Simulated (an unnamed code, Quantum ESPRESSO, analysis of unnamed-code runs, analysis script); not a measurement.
AlBO3 (R-3c):H_i, transition levels from a 80-atom cell (Quantum ESPRESSO). The cell holds 81 atoms: 16 Al, 16 B, 48 O and 1 H. Cell: a = 10.516 Å, b = 10.516 Å, c = 10.516 Å, α = 50.4°, β = 50.4°, γ = 50.4°. It derives from AlBO3 (space group R-3c). Nearest the centre at fractional (0.314, 0.314, 0.314): H81 at 1.31 Å, O5 at 1.63 Å, O10 at 1.65 Å, O6 at 1.67 Å, B4 at 1.73 Å, Al2 at 1.83 Å, O28 at 2.03 Å, O17 at 2.19 Å. The cell carries charge +1. The calculation used Quantum ESPRESSO plane-wave DFT, PBEsol, GBRV 1.5 PBEsol potentials; relaxation of all atoms of a defect supercell at fixed charge in a uniform background (and 2 further levels or steps) in Quantum ESPRESSO 7.5 and analysis script, with k points one point (1/4, 1/4, 1/4), cutoff 544.228 eV, 196 bands, valence H: 1.0, O: 6.0, B: 3.0, Al: 3.0 e, potential kinds H: us, O: us, B: us, Al: us, twin task dl-74c2817ce50b4c27, cell from the host's, relaxed in a run of its own in one of its runs. The gap of the host is 5.81 eV. The level (plus 1/minus 1) is 3.44 eV above the valence top and the formation energy at charge plus 1, Fermi level at the valence top, the exchanged atoms from their elements is -1.17 eV. The formation energy at charge 0, Fermi level at the valence top, the exchanged atoms from their elements is 3.07 eV and the formation energy at charge minus 1, Fermi level at the valence top, the exchanged atoms from their elements is 5.70 eV. It took 3 runs, 18 min in all on 4 MPI ranks of Arm Neoverse V1, shared host (the runs of this entry). With Quantum ESPRESSO, H_i has (+1/−1) at 3.44 eV above the valence top, in a gap of 5.81 eV (charges −1 to +1 were run). The largest correction, 0.261 eV at charge +1, is 0.279 eV from the point charge and -0.017 eV from the shift. The cell carries charge +1 in a uniform background. The program's warnings: negative rho. Limits: one k-point off the zone centre stands for the whole zone; periodic copies of the defect are only 9.0 Å apart; PBEsol makes the gap too small and tends to spread out bound carriers.

[Hosts, paths, dates, database ids (printed as entryN), source tags and the programs' standing remarks are cut or masked in the printed files.]
